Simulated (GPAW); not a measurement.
# Quasiparticle renormalisation factor Z of corundum-type Ga₂O₃ from the valence density and ε∞

When an electron is removed from α-Ga₂O₃, the corundum-type phase with space group R-3c, only part of the spectral weight appears in the quasiparticle peak. That part is Z. The same factor scales the correction that a GW calculation makes to a Kohn–Sham level. How large is Z near the gap, if only the valence density and the electronic dielectric constant ε∞ are known?

## From one pole to a slope

We treat the solid as homogeneous and give the screened interaction one pole at each wavenumber:

ε⁻¹(q,ω) − 1 = ω_p²/(ω² − ω̃_q²)

The numerator satisfies the f-sum rule, and the static limit fixes the pole:

ω̃_q = ω_p/√(1 − 1/ε(q))

For the static screening we use an interpolation, with R = ħ²q²/2m₀:

ε(q) = 1 + [1/(ε∞ − 1) + q²/q_TF² + (R/ħω_p)²]⁻¹

The three terms describe the gap, Thomas–Fermi screening and free recoil.

The correlation self-energy then has poles at ε′ − ħω̃_q for filled states and at ε′ + ħω̃_q for empty ones, each with weight v(q)(1 − 1/ε)ħω̃_q/2. Both kinds give a negative slope near the gap. We replace |ε′ − ε| by R and sum over all states by closure. With v(q) ∝ 1/q², the factor q² of the volume element cancels:

−Σ′ = (2/π)(e²/4πε₀) ∫ f(q) dq

f(q) = (1 − 1/ε) ħω̃_q/[2(ħω̃_q + R)²]

Z = 1/(1 − Σ′)

## Numbers for α-Ga₂O₃

| quantity | symbol | value | unit | origin |
| --- | --- | --- | --- | --- |
| volume of the cell | V | 96.97 | Å³ | from the cell |
| valence electrons in the cell: 4 Ga × 3 + 6 O × 6 (filled d shells not counted) | N | 48 | – | counted from the periodic table |
| origin of the cell | cell | relaxed in the database | – | structure |
| k-point mesh of the calculation | k | 4×4×4 | – | setting of the run |
| electronic dielectric constant with local fields from a separate response run (6×6×6 mesh), mean | ε_∞ | 4.091 | – | computed [1] |
| Kohn-Sham gap on the mesh | E_g | 2.845 | eV | computed [2] |
| frequency treatment of the reference | ω | full frequency, Hilbert transform | – | setting of the run |

[1] Computed: GPAW 26.7.0, DFT, PBE, plane-wave PAW (GPAW data sets), scalar-relativistic, linear-response TDDFT, optical limit.

[2] Computed: GPAW 26.7.0, G0W0 on PBE, plane waves, PAW.

Constants: ħ^2/2m_0 = 3.81 eV Å²; e^2/4πε_0 = 14.4 eV Å; a_B = 0.52918 Å.

The starting structure came from the Materials Project. The Kohn–Sham gap does not enter the estimate. The valence-electron density is

n = N/V = 48/96.97 Å³ = 0.4950 Å⁻³

The free-electron plasma energy is

ħω_p = √[8πn (e²/4πε₀)(ħ²/2m₀)] = √(8π × 0.4950 Å⁻³ × 14.4 eV Å × 3.81 eV Å²) = 26.13 eV

and the Thomas–Fermi wavenumber is

q_TF = √[4(3π²n)^(1/3)/(πa_B)] = √[4 × (3π² × 0.4950 Å⁻³)^(1/3)/(π × 0.52918 Å)] = 2.427 Å⁻¹

The integral is taken by the midpoint rule, in intervals of 0.5 Å⁻¹ up to 4.5 Å⁻¹. For the first midpoint, q = 0.25 Å⁻¹:

R = 3.81 × 0.25² = 0.238 eV

1/ε = 1/{1 + [1/(4.091 − 1) + 0.25²/2.427² + (0.238/26.13)²]⁻¹} = 0.250

ħω̃ = 26.13/√(1 − 0.250) = 30.2 eV

f = (1 − 0.250) × 30.2/[2 × (30.2 + 0.238)²] = 0.0122 eV⁻¹

The other rows follow in the same way.

model screening and integrand at the centres of intervals of 0.5 1/Å (from the model's formulas):

| q (1/Å) | 1/ε | ħω̃ (eV) | recoil (eV) | integrand (1/eV) |
| --- | --- | --- | --- | --- |
| 0.25 | 0.250 | 30.2 | 0.238 | 0.0122 |
| 0.75 | 0.299 | 31.2 | 2.14 | 0.00983 |
| 1.25 | 0.391 | 33.5 | 5.95 | 0.00656 |
| 1.75 | 0.511 | 37.4 | 11.7 | 0.00380 |
| 2.25 | 0.633 | 43.1 | 19.3 | 0.00203 |
| 2.75 | 0.738 | 51.0 | 28.8 | 0.00105 |
| 3.25 | 0.818 | 61.2 | 40.2 | 5.41×10⁻⁴ |
| 3.75 | 0.874 | 73.6 | 53.6 | 2.87×10⁻⁴ |
| 4.25 | 0.912 | 88.1 | 68.8 | 1.57×10⁻⁴ |

The last column adds up to 0.0365 eV⁻¹. At large q, 1 − 1/ε tends to (ħω_p/R)² and ħω̃ to R, so f falls as q⁻⁶; the part cut off is below about one per cent. With the interval width,

−Σ′ = (2 × 14.4 eV Å/π) × 0.0365 eV⁻¹ × 0.5 Å⁻¹ = 0.167

Z = 1/(1 + 0.167) = 0.857

The long-wave pole also gives the distance of the plasmon satellite below a valence peak:

ħω̃₀ = ħω_p/√(1 − 1/ε∞) = 26.13/√(1 − 1/4.091) = 30.1 eV

| step | symbol | value | unit |
| --- | --- | --- | --- |
| valence-electron density | n | 0.4950 | 1/Å³ |
| free-electron plasma energy | ħω_p | 26.13 | eV |
| Thomas-Fermi wavenumber | q_TF | 2.427 | 1/Å |
| sum of the integrand | Σf | 0.0365 | 1/eV |
| minus the slope | -Σ' | 0.167 | – |
| renormalisation factor | Z | 0.857 | – |
| energy of the plasmon satellite below a valence peak, long-wave limit | ħω~_0 | 30.1 | eV |

## Against a full-frequency calculation

The reference is a computed G₀W₀ result on PBE, with the full frequency dependence of the screening; it is not a measurement.

| quantity | estimate | reference | unit | estimate less reference |
| --- | --- | --- | --- | --- |
| Z, against G₀W₀ at the valence-band top | 0.857 | 0.769 (a) | – | +0.0880 (+11.4 %) |
| Z, against the conduction-band bottom | 0.857 | 0.832 (a) | – | +0.025 (+3.0 %) |
| slope, against the mean of the two edges | 0.167 | 0.251 (a) | – | −0.0840 (−33 %) |

(a) Full calculation, as in [2].

The estimate of Z is too high at both edges. The slope is the stricter test, because the leading 1 in 1 + |Σ′| hides much of the error: the slope lies one third below the mean of the two edges, yet Z is only 3.0 % too high at one edge and 11.4 % at the other.

**The single pole.** The sign of its error can be shown where recoil is small. Let the static response 1 − 1/ε be shared among several excitation energies. The f-sum rule fixes the share-weighted mean of ω² at ω̃², while the slope is proportional to the mean of 1/ω. Since 1/ω is a convex function of ω², any spread makes that mean larger than 1/ω̃. One pole therefore gives the smallest slope compatible with the two constraints.

The effect can be large. If three tenths of the static response lay near 10 eV and the rest near 35 eV, the root-mean-square energy would stay near 30 eV, but the mean of 1/ω would rise by about half. The reference slope exceeds the estimate by about the same proportion. Recoil weakens the effect at larger q, however, so the whole integral would gain less than half. The example shows that low-lying interband excitations can account for a good part of the miss; that they are distributed in this way is conjecture.

**The density and ε∞.** At small q the integrand varies as (1 − 1/ε∞)^(3/2)/ω_p. An error of 10 % in ε∞ changes it by only about 5 %, far too little to explain the miss. Nor can the filled Ga 3d shells explain it: the full calculation also treats only 48 valence electrons, so excitations of these shells are missing on both sides. Counting them in n would raise the single pole and lower the integrand at small q, where most of the sum arises. A larger electron count is thus no remedy within this model.

**The two edges.** The reference values of Z differ by 0.063, and a homogeneous model cannot produce any difference. The valence top consists mainly of flat oxygen 2p bands, the conduction bottom of a more extended, dispersive state. It is plausible that the localised oxygen states couple more strongly to the local polarisation, which would explain their smaller Z.

The reference has a bias of its own. PBE gaps of oxides are too small, so its interband excitations probably lie too low and its slope is probably somewhat too large. The ε∞ used in the estimate also comes from PBE, however, so a better starting point would probably lower both slopes. It may remove part of the disagreement, but how much cannot be told from these data.

## Use of the estimate

For α-Ga₂O₃ the model gives Z = 0.857 near the gap, against 0.769 at the valence top and 0.832 at the conduction bottom in the full calculation. It is best read as an upper estimate, especially for the valence top.

In a GW calculation, Z multiplies the difference between the self-energy and the exchange–correlation potential, both taken at the Kohn–Sham level. With the valence-top error found here, a level correction of 1 eV would be wrong by about 0.1 eV. A first survey of band edges can bear that; the design of a heterojunction whose band offset must be known to 0.1 eV cannot.

In photoemission, the weight outside the main peak is 1 − Z. The model gives about 0.14, whereas the reference gives about 0.23 at the valence top. The estimated weight should therefore not be used to subtract satellite intensity from a measured spectrum. The long-wave pole does suggest where to look for a broad plasmon satellite, about 30 eV below the valence peak, but that position has not been tested here.

Measured cost of this study's runs, whether or not they are used above (GPAW, PBE, Ga2O3, 10 atoms), on shared hosts:

| run | k-mesh | cutoff | bands | screening cutoff | frequencies | local-field cutoff | hardware | wall time |
| --- | --- | --- | --- | --- | --- | --- | --- | --- |
| SCF | 6×6×6 | 600 eV | – | – | – | – | 4 MPI ranks of Intel Xeon Platinum 8488C (Sapphire Rapids) | 51 s |
| states at fixed density | 4×4×4 | 600 eV | 455 | – | – | – | 4 MPI ranks of Intel Xeon Platinum 8488C (Sapphire Rapids) | 2.3 min |
| G0W0 | 4×4×4 | 600 eV | 207 | 96 eV | full frequency | – | 4 MPI ranks of Intel Xeon Platinum 8488C (Sapphire Rapids) | 8.9 min |
| SCF | 6×6×6 | 450 eV | – | – | – | – | 1 thread of Arm Neoverse V2 | 63 s |
| states at fixed density | 6×6×6 | 450 eV | – | – | – | – | 1 thread of Arm Neoverse V2 | 2.4 min |
| dielectric function | 6×6×6 | 450 eV | – | – | – | 60 eV | 1 thread of Arm Neoverse V2 | 36 s |

Each time is that of one step. Some steps read the files of earlier runs, which need not all be listed here.
